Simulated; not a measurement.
**How fast states decay through ZnSeO4**

How good a tunnel barrier is ZnSeO4, and along which direction does it leak most?

Program: an electronic-structure code. Level of theory: PBE DFT, plane waves, PAW files, in the first sound run; inputs show where later runs differ. Results are calculated unless marked as measured.

Report form: the programs' logs are mostly left out.

## Step 1: Set-up

Symmetry: Cmcm, No. 63, orthorhombic system. The conventional cell has a = 5.488 Å, b = 8.151 Å, c = 6.512 Å, α = 90.00°, β = 90.00°, γ = 90.00°. Nearest to Zn lie 6 O at 2.01 to 2.15 Å. Se has 4 O at 1.64 to 1.68 Å nearest. Nearest to O lie 1 Se at 1.68 Å and 2 Zn at 2.15 Å. Nearest to O lie 1 Se at 1.64 Å and 1 Zn at 2.01 Å. Farther neighbours and most contacts between anions are not listed.

Structure file:

```cif
data_structure
_symmetry_space_group_name_H-M 'Cmcm'
_symmetry_Int_Tables_number 63
_cell_length_a 5.4880
_cell_length_b 8.1505
_cell_length_c 6.5119
_cell_angle_alpha 90.000
_cell_angle_beta 90.000
_cell_angle_gamma 90.000
_cell_volume 291.28
loop_
_atom_site_label
_atom_site_type_symbol
_atom_site_symmetry_multiplicity
_atom_site_Wyckoff_symbol
_atom_site_fract_x
_atom_site_fract_y
_atom_site_fract_z
_atom_site_occupancy
Zn1 Zn 4 a 0.00000 0.00000 0.00000 1
Se1 Se 4 c 0.50000 0.85124 0.25000 1
O1 O 8 g 0.25388 0.02679 0.75000 1
O2 O 8 f 0.50000 0.74419 0.03728 1
```

## Step 2: The bulk crystal and its band edges

The energy window and the wavevectors of the next steps follow from the band edges, so these are searched first, off the mesh as well.

The input, input.yaml:

```yaml
crystal:
  lattice:
    - [2.74398001, -4.07526565, 0.0]
    - [2.74398001, 4.07526565, 0.0]
    - [0.0, 0.0, 6.51193346]
  atoms:
    - { symbol: Zn, position: [0.0, 0.0, 0.0] }
    - { symbol: Zn, position: [0.0, 0.0, 0.5] }
    - { symbol: Se, position: [0.64875532, 0.35124468, 0.25] }
    - { symbol: Se, position: [0.35124468, 0.64875532, 0.75] }
    - { symbol: O, position: [0.22709247, 0.28067151, 0.75] }
    - { symbol: O, position: [0.28067151, 0.22709247, 0.25] }
    - { symbol: O, position: [0.75581125, 0.24418875, 0.03728257] }
    - { symbol: O, position: [0.75581125, 0.24418875, 0.46271743] }
    - { symbol: O, position: [0.24418875, 0.75581125, 0.53728257] }
    - { symbol: O, position: [0.24418875, 0.75581125, 0.96271743] }
    - { symbol: O, position: [0.77290753, 0.71932849, 0.25] }
    - { symbol: O, position: [0.71932849, 0.77290753, 0.75] }
kpoints:
  mp_grid: { grid: [5, 5, 4] }
  band_path: { path: [VBM, CBM], npoints: 30 }
scf:
  occupations: { method: fixed }
hamiltonian:
  xc: pbe
output:
  eigenvalues: true
```

The run is started by

```
dft run input.yaml --threads 2 --pin off --max-ram 4096MiB --backend cpu --events-out ev --progress --plain --runs-dir out
```

It took 65 s on 2 threads of Arm Neoverse N1, shared host; peak memory 0.52 GiB.

This step gave:

* free energy: -22106.4035 eV
* Fermi energy: 5.656 eV
* gap on the k-mesh: 2.216 eV
* gap on path: 2.186 eV, by band count; negative where bands overlap
* direct gap on path: 2.573 eV
* edge places on path: 0, 1.145 1/A along the path

The electronic bands at the labelled points (eV, zero at the Fermi level (highest filled level under fixed occupations); # counts the bands kept):

```
  point    #29    #30    #31    #32   #33   #34   #35   #36
    VBM  -0.78  -0.52  -0.01   0.03  3.91  4.83  4.83  6.33
halfway  -0.89  -0.84  -0.69  -0.37  4.28  4.76  6.56  6.77
    CBM  -0.48  -0.39  -0.37  -0.36  2.22  4.10  5.99  7.04
```

The searched edges give 2.19 eV, under the 2.22 eV of the mesh, which misses an edge.

## Step 3: Complex bands, plane (001), k-mesh 5×5×4

This step: PBE DFT, plane waves, PAW files; complex bands by layer matching along the plane's normal.

The same crystal is laid in a cell whose first two vectors span the (001) plane (indices of the standard conventional cell, whose axes can be ordered otherwise than in the bulk input). At fixed energy and wavevector in the plane the solver finds all kz, real and complex. A few wavevectors are listed, (0, 0), (-0.5, -0.5) and (0.5, 0) in units of the plane's reciprocal vectors; the slowest state needn't be among them.

input.yaml: that of step 2 with these lines changed.

```diff
@@ -2,4 +2,4 @@
   lattice:
-    - [2.74398001, -4.07526565, 0.0]
-    - [2.74398001, 4.07526565, 0.0]
+    - [4.9129641168, 0.0, 0.0]
+    - [-1.8478384142, 4.5522202943, 0.0]
     - [0.0, 0.0, 6.51193346]
@@ -20,3 +20,2 @@
   mp_grid: { grid: [5, 5, 4] }
-  band_path: { path: [VBM, CBM], npoints: 30 }
 scf:
@@ -27 +26,6 @@
   eigenvalues: true
+  transmission:
+    leads: [[0, 0]]
+    kpoints: [[0.0, 0.0], [-0.5, -0.5], [0.5, 0.0]]
+    e_range: [-1.0, 3.19]
+    de: 0.08
```

It took 1.7 min on 2 threads; peak memory 0.78 GiB; 3.2 min of CPU time.

This step gave:

| Quantity | Value |
| --- | --- |
| level to which the leads are filled | 1.108 eV from the Fermi level |
| decay constant at the filling level, zone centre | 0.3061 Å⁻¹ |
| decay constant at the filling level, slowest listed point | 0.3061 Å⁻¹ |

K parallel (0, 0); values up to 1.5 1/Å, a degenerate pair printed once or twice; energies at which all values exceed this have no row. Table of Im kz of the slowest decaying states by energy, zero at the highest filled level on the SCF mesh:

```
energy (eV)  decay 1 (Å⁻¹)  decay 2 (Å⁻¹)  decay 3 (Å⁻¹)  decay 4 (Å⁻¹)
      -1.00          0.182          0.216          0.245          0.427
      -0.84         0.0825          0.220          0.342          0.448
      -0.68          0.123          0.240          0.401          0.448
      -0.52          0.300          0.404          0.439          0.558
      -0.36         0.0385          0.192          0.341          0.467
      -0.20          0.295          0.374          0.404          0.488
      -0.04          0.326          0.401          0.506          0.529
       0.20          0.356          0.372          0.513          0.527
       0.36          0.348          0.397          0.538          0.566
       0.52          0.340          0.419          0.547          0.596
       0.68          0.333          0.438          0.555          0.614
       0.84          0.323          0.455          0.561          0.631
       1.00          0.312          0.469          0.566          0.625
       1.16          0.299          0.482          0.570          0.622
       1.32          0.283          0.494          0.574          0.620
       1.48          0.264          0.504          0.576          0.619
       1.64          0.240          0.513          0.577          0.617
       1.80          0.209          0.521          0.577          0.615
       1.96          0.168          0.528          0.577          0.612
       2.20         0.0432          0.537          0.574          0.606
       2.36          0.542          0.572          0.602          0.938
       2.52          0.545          0.568          0.597          0.988
       2.68          0.549          0.564          0.592           1.01
       2.84          0.551          0.558          0.585           1.02
       3.00          0.551          0.552          0.579           1.03
       3.16          0.543          0.553          0.571           1.04
```

K parallel (-0.5, -0.5); values up to 1.5 1/Å, a degenerate pair printed once or twice; energies at which all values exceed this have no row. The Im kz of the slowest decaying states by energy, zero at the highest filled level on the SCF mesh:

```
energy (eV)  decay 1 (Å⁻¹)  decay 2 (Å⁻¹)  decay 3 (Å⁻¹)  decay 4 (Å⁻¹)
      -1.00          0.287          0.398          0.801           1.04
      -0.84          0.372          0.731          0.800          0.812
      -0.68          0.312          0.440          0.541          0.799
      -0.52          0.381          0.496          0.574          0.796
      -0.36          0.544          0.562          0.608          0.792
      -0.20          0.586          0.637          0.649          0.787
      -0.04          0.624          0.664          0.711          0.782
       0.20          0.263          0.291          0.674          0.700
       0.36          0.342          0.390          0.702          0.723
       0.52          0.401          0.458          0.725          0.746
       0.68          0.448          0.508          0.741          0.742
       0.84          0.486          0.548          0.730          0.743
       1.00          0.517          0.580          0.721          0.734
       1.16          0.543          0.605          0.714          0.725
       1.32          0.563          0.626          0.708          0.716
       1.48          0.579          0.643          0.703          0.706
       1.64          0.591          0.657          0.696          0.698
       1.80          0.598          0.668          0.686          0.693
       1.96          0.601          0.676          0.678          0.688
       2.20          0.600          0.660          0.681          0.690
       2.36          0.595          0.648          0.676          0.697
       2.52          0.590          0.634          0.670          0.702
       2.68          0.578          0.664          0.664          0.707
       2.84          0.553          0.657          0.671          0.710
       3.00          0.527          0.650          0.673          0.713
       3.16          0.480          0.515          0.643          0.674
```

K parallel (0.5, 0); values up to 1.5 1/Å, a degenerate pair printed once or twice; energies at which all values exceed this have no row. The Im kz of the slowest decaying states by energy, zero at the highest filled level on the SCF mesh:

```
energy (eV)  decay 1 (Å⁻¹)  decay 2 (Å⁻¹)  decay 3 (Å⁻¹)  decay 4 (Å⁻¹)
    -1.0000          0.188          0.438          0.702          0.854
    -0.7600          0.107          0.159          0.247          0.468
    -0.5200          0.286          0.533          0.539          0.630
    -0.2800          0.365          0.550          0.628          0.800
    -0.0400          0.293          0.433          0.577          0.683
     0.2800          0.410          0.518          0.609          0.738
     0.5200          0.448          0.565          0.629          0.771
     0.7600          0.474          0.596          0.647          0.729
     1.0000          0.493          0.617          0.661          0.707
     1.2400          0.506          0.630          0.672          0.694
     1.4800          0.516          0.637          0.682          0.683
     1.7200          0.522          0.641          0.673          0.689
     1.9600          0.525          0.642          0.663          0.694
     2.2800          0.525          0.639          0.647          0.698
     2.5200          0.520          0.633          0.634          0.699
     2.7600          0.513          0.616          0.628          0.699
     3.0000          0.501          0.596          0.620          0.697
```

At the listed wavevectors the last open channel is at -0.04 eV and the next at +2.28 eV on the grid. At +1.08 eV, the grid energy nearest the filling level (the middle of the gap on the SCF mesh), the slowest state at the listed wavevectors decays with κ = 0.306 Å⁻¹, its amplitude falling by e over 3.3 Å. Through 1 nm of this crystal that state's transmission falls by exp(−2 × 0.306 Å⁻¹ × 10 Å) = 0.0022.

## Step 4: Decay over the two-dimensional zone, plane (001), k-mesh 5×5×4

The listed points could miss the slowest state, so one energy near mid-gap is solved on a mesh of 14×14.

input.yaml: that of step 3 with these lines changed.

```diff
@@ -26,6 +26,2 @@
   eigenvalues: true
-  transmission:
-    leads: [[0, 0]]
-    kpoints: [[0.0, 0.0], [-0.5, -0.5], [0.5, 0.0]]
-    e_range: [-1.0, 3.19]
-    de: 0.08
+  transmission: { leads: [[0, 0]], kmesh: [14, 14], e_range: [1.09, 1.1], de: 0.05 }
```

Run time: 3.3 min. Hardware: 2 threads; peak memory 0.83 GiB.

This step gave:

| Property | Result |
| --- | --- |
| least decay constant on the mesh | 0.3053 Å⁻¹ |

Slowest decay constant (1/Å; 0 where a channel is open) over k1 and k2. At 1.0900 eV from the Fermi level.

Ten even steps from '_' (0.305) to '@' (0.597):
```
%%%%@@@@%%%%******##%%@@@@@@
@@@@@@%%%%##**++**##%%@@@@@@
@@@@%%%%##**++==++**##%%@@@@
@@%%%%####++------==**##%%%%
%%%%##**++--::..::--==**####
##****++--::____..::--++****
****++==--..______..--==++**
##****++--::..____::--++****
%%####**==--::..::--++**##%%
@@%%%%##**==------++####%%%%
@@@@@@%%##**++==++**##%%%%@@
@@@@@@@@%%##**++**##%%%%@@@@
%%@@@@@@%%##******%%%%@@@@%%
##%%@@@@@@%%##**##%%@@@@@@%%
```
Columns: k1 (b1) from -0.5 to 0.429; rows upwards: k2 (b2) from -0.5 to 0.429.

The least value on the mesh is 0.305 Å⁻¹ at +1.09 eV. At that energy the listed points give about 0.305 Å⁻¹ by interpolation, so the mesh holds no clearly slower state.

## Step 5: Decaying states in the gap, plane (010), k-mesh 4×6×6

The same for the (010) plane, at (0, 0) and (0.5, 0), to see how the decay depends on direction.

The input, input.yaml:

```yaml
crystal:
  lattice:
    - [6.51193346, 0.0, 0.0]
    - [0.0, 5.48796002, 0.0]
    - [0.0, 2.74398001, 4.07526565]
  atoms:
    - { symbol: Zn, position: [0.0, 0.0, 0.0] }
    - { symbol: Zn, position: [0.5, 0.0, 0.0] }
    - { symbol: Se, position: [0.25, 0.64875532, 0.70248936] }
    - { symbol: Se, position: [0.75, 0.35124468, 0.29751064] }
    - { symbol: O, position: [0.75, 0.22709247, 0.05357904] }
    - { symbol: O, position: [0.25, 0.28067151, 0.94642096] }
    - { symbol: O, position: [0.03728257, 0.75581125, 0.4883775] }
    - { symbol: O, position: [0.46271743, 0.75581125, 0.4883775] }
    - { symbol: O, position: [0.53728257, 0.24418875, 0.5116225] }
    - { symbol: O, position: [0.96271743, 0.24418875, 0.5116225] }
    - { symbol: O, position: [0.25, 0.77290753, 0.94642096] }
    - { symbol: O, position: [0.75, 0.71932849, 0.05357904] }
kpoints:
  mp_grid: { grid: [4, 6, 6] }
scf:
  occupations: { method: fixed }
hamiltonian:
  xc: pbe
output:
  eigenvalues: true
  transmission:
    leads: [[0, 0]]
    kpoints: [[0.0, 0.0], [0.5, 0.0]]
    e_range: [-1.0, 3.19]
    de: 0.07
```

Wall time 3.7 min (2 threads); peak memory 1.3 GiB; 6.5 min of CPU time.

Numbers from this step:

| Item | Value |
| --- | --- |
| free energy | -22106.4034 eV |
| Fermi energy | 5.685 eV |
| gap on the k-mesh | 2.186 eV |
| level to which the leads are filled | 1.093 eV from the Fermi level |
| decay constant at the filling level, zone centre | 0.2796 Å⁻¹ |
| decay constant at the filling level, slowest listed point | 0.2796 Å⁻¹ |

K parallel (0, 0); values up to 1.5 1/Å, a degenerate pair printed once or twice; energies at which all values exceed this have no row. Table of Im kz of the slowest decaying states by energy, zero at the highest filled level on the SCF mesh:

```
energy (eV)  decay 1 (Å⁻¹)  decay 2 (Å⁻¹)  decay 3 (Å⁻¹)  decay 4 (Å⁻¹)
    -1.0000         0.0638          0.211          0.246          0.415
    -0.7200          0.167          0.252          0.405          0.485
    -0.5100          0.261          0.451          0.525          0.702
    -0.2300          0.287          0.306          0.438          0.484
    -0.0200         0.0582          0.323          0.337          0.380
     0.2600          0.229          0.315          0.390          0.419
     0.4700          0.292          0.311          0.417          0.485
     0.7500          0.301          0.356          0.446          0.509
     1.0300          0.285          0.407          0.469          0.501
     1.2400          0.267          0.446          0.482          0.488
     1.5200          0.235          0.479          0.496          0.586
     1.7300          0.201          0.486          0.502          0.597
     2.0100          0.131          0.492          0.507          0.610
     2.2200          0.494          0.507          0.617          0.755
     2.5000          0.495          0.502          0.625          0.747
     2.7800          0.452          0.488          0.533          0.630
     2.9900          0.430          0.472          0.547          0.632
```

K parallel (0, 0). The Re kz of states that move upwards by energy, zero at the highest filled level on the SCF mesh:

```
energy (eV)  channel 1 (Å⁻¹)  channel 2 (Å⁻¹)  channel 3 (Å⁻¹)  channel 4 (Å⁻¹)
      -1.00           -0.156            0.215            0.568                -
      -0.79           -0.708           -0.486            0.337                -
      -0.58           -0.398           -0.165            0.423                -
      -0.37            0.119            0.510                -                -
      -0.16            0.395            0.617                -                -
      -0.02            0.648                -                -                -
       0.05                -                -                -                -
       0.26                -                -                -                -
       0.47                -                -                -                -
       0.68                -                -                -                -
       0.89                -                -                -                -
       1.10                -                -                -                -
       1.24                -                -                -                -
       1.45                -                -                -                -
       1.66                -                -                -                -
       1.87                -                -                -                -
       2.08                -                -                -                -
       2.29            0.106                -                -                -
       2.50            0.190                -                -                -
       2.71            0.255                -                -                -
       2.92            0.314                -                -                -
       3.13            0.373                -                -                -
```

K parallel (0.5, 0); values up to 1.5 1/Å, a degenerate pair printed once or twice; energies at which all values exceed this have no row. The Im kz of the slowest decaying states by energy, zero at the highest filled level on the SCF mesh:

```
energy (eV)  decay 1 (Å⁻¹)  decay 2 (Å⁻¹)  decay 3 (Å⁻¹)  decay 4 (Å⁻¹)
    -1.0000          0.116          0.290          0.349          0.708
    -0.7200          0.322          0.423          0.423          0.485
    -0.5100          0.250          0.288          0.466          0.752
    -0.2300          0.349          0.404          0.418          0.510
    -0.0200          0.483          0.521          0.537          0.537
     0.2600          0.557          0.565          0.635          0.767
     0.4700          0.580          0.612          0.692          0.798
     0.7500          0.592          0.711          0.711          0.746
     1.0300          0.595          0.635          0.790          0.810
     1.2400          0.590          0.624          0.815          0.820
     1.5200          0.575          0.617          0.827          0.841
     1.7300          0.558          0.613          0.614          0.832
     2.0100          0.525          0.608          0.837          0.872
     2.2200          0.494          0.494          0.604          0.840
     2.5000          0.442          0.596          0.841          0.889
     2.7800          0.375          0.587          0.838          0.893
     2.9900          0.308          0.578          0.834          0.893
```

At the listed wavevectors the last open channel is at -0.02 eV and the next at +2.22 eV on the grid. At +1.10 eV, the grid energy nearest the filling level (the middle of the gap on the SCF mesh), the slowest state at the listed wavevectors decays with κ = 0.280 Å⁻¹, its amplitude falling by e over 3.6 Å; the first such run, plane (001), gave 0.306 Å⁻¹.

## Step 6: Decay over the two-dimensional zone, plane (010), k-mesh 4×6×6

The listed points could miss the slowest state, so one energy near mid-gap is solved on a mesh of 10×14.

input.yaml: that of step 5 with these lines changed.

```diff
@@ -26,6 +26,2 @@
   eigenvalues: true
-  transmission:
-    leads: [[0, 0]]
-    kpoints: [[0.0, 0.0], [0.5, 0.0]]
-    e_range: [-1.0, 3.19]
-    de: 0.07
+  transmission: { leads: [[0, 0]], kmesh: [10, 14], e_range: [1.09, 1.1], de: 0.05 }
```

Elapsed: 6.5 min, on 2 threads; peak memory 1.2 GiB.

This step gave:

```
least decay constant on the mesh : 0.2804 Å⁻¹
```

Slowest decay constant (1/Å; 0 where a channel is open) over k1 and k2. At 1.0900 eV from the Fermi level.

Ten even steps from '_' (0.280) to '@' (0.727):
```
@@%%##++======++##%%
@@%%##++======++##%%
%%%%##++======++##%%
%%##**++======++**##
####**--::..::--**##
##**--..______..--**
##++--..______..--++
##**--..______..--**
####**--::..::--**##
%%##**++======++**##
%%%%##++======++##%%
@@%%##++======++##%%
@@%%##++======++##%%
@@%%##**======**##%%
```
Columns: k1 (b1) from -0.5 to 0.4; rows upwards: k2 (b2) from -0.5 to 0.429.

The least value on the mesh is 0.280 Å⁻¹ at +1.09 eV. At that energy the listed points give about 0.280 Å⁻¹ by interpolation, so the mesh holds no clearly slower state.

(Continued in part 2 of 2.)

[Logs are printed without paths, hosts, clocks, repeated set-up lines and the standing remarks that a program may print on its own settings, such as how far it seeks lower states.]

[Hosts, paths, dates, database ids (printed as entryN), source tags and the programs' standing remarks are cut or masked in the printed files.]
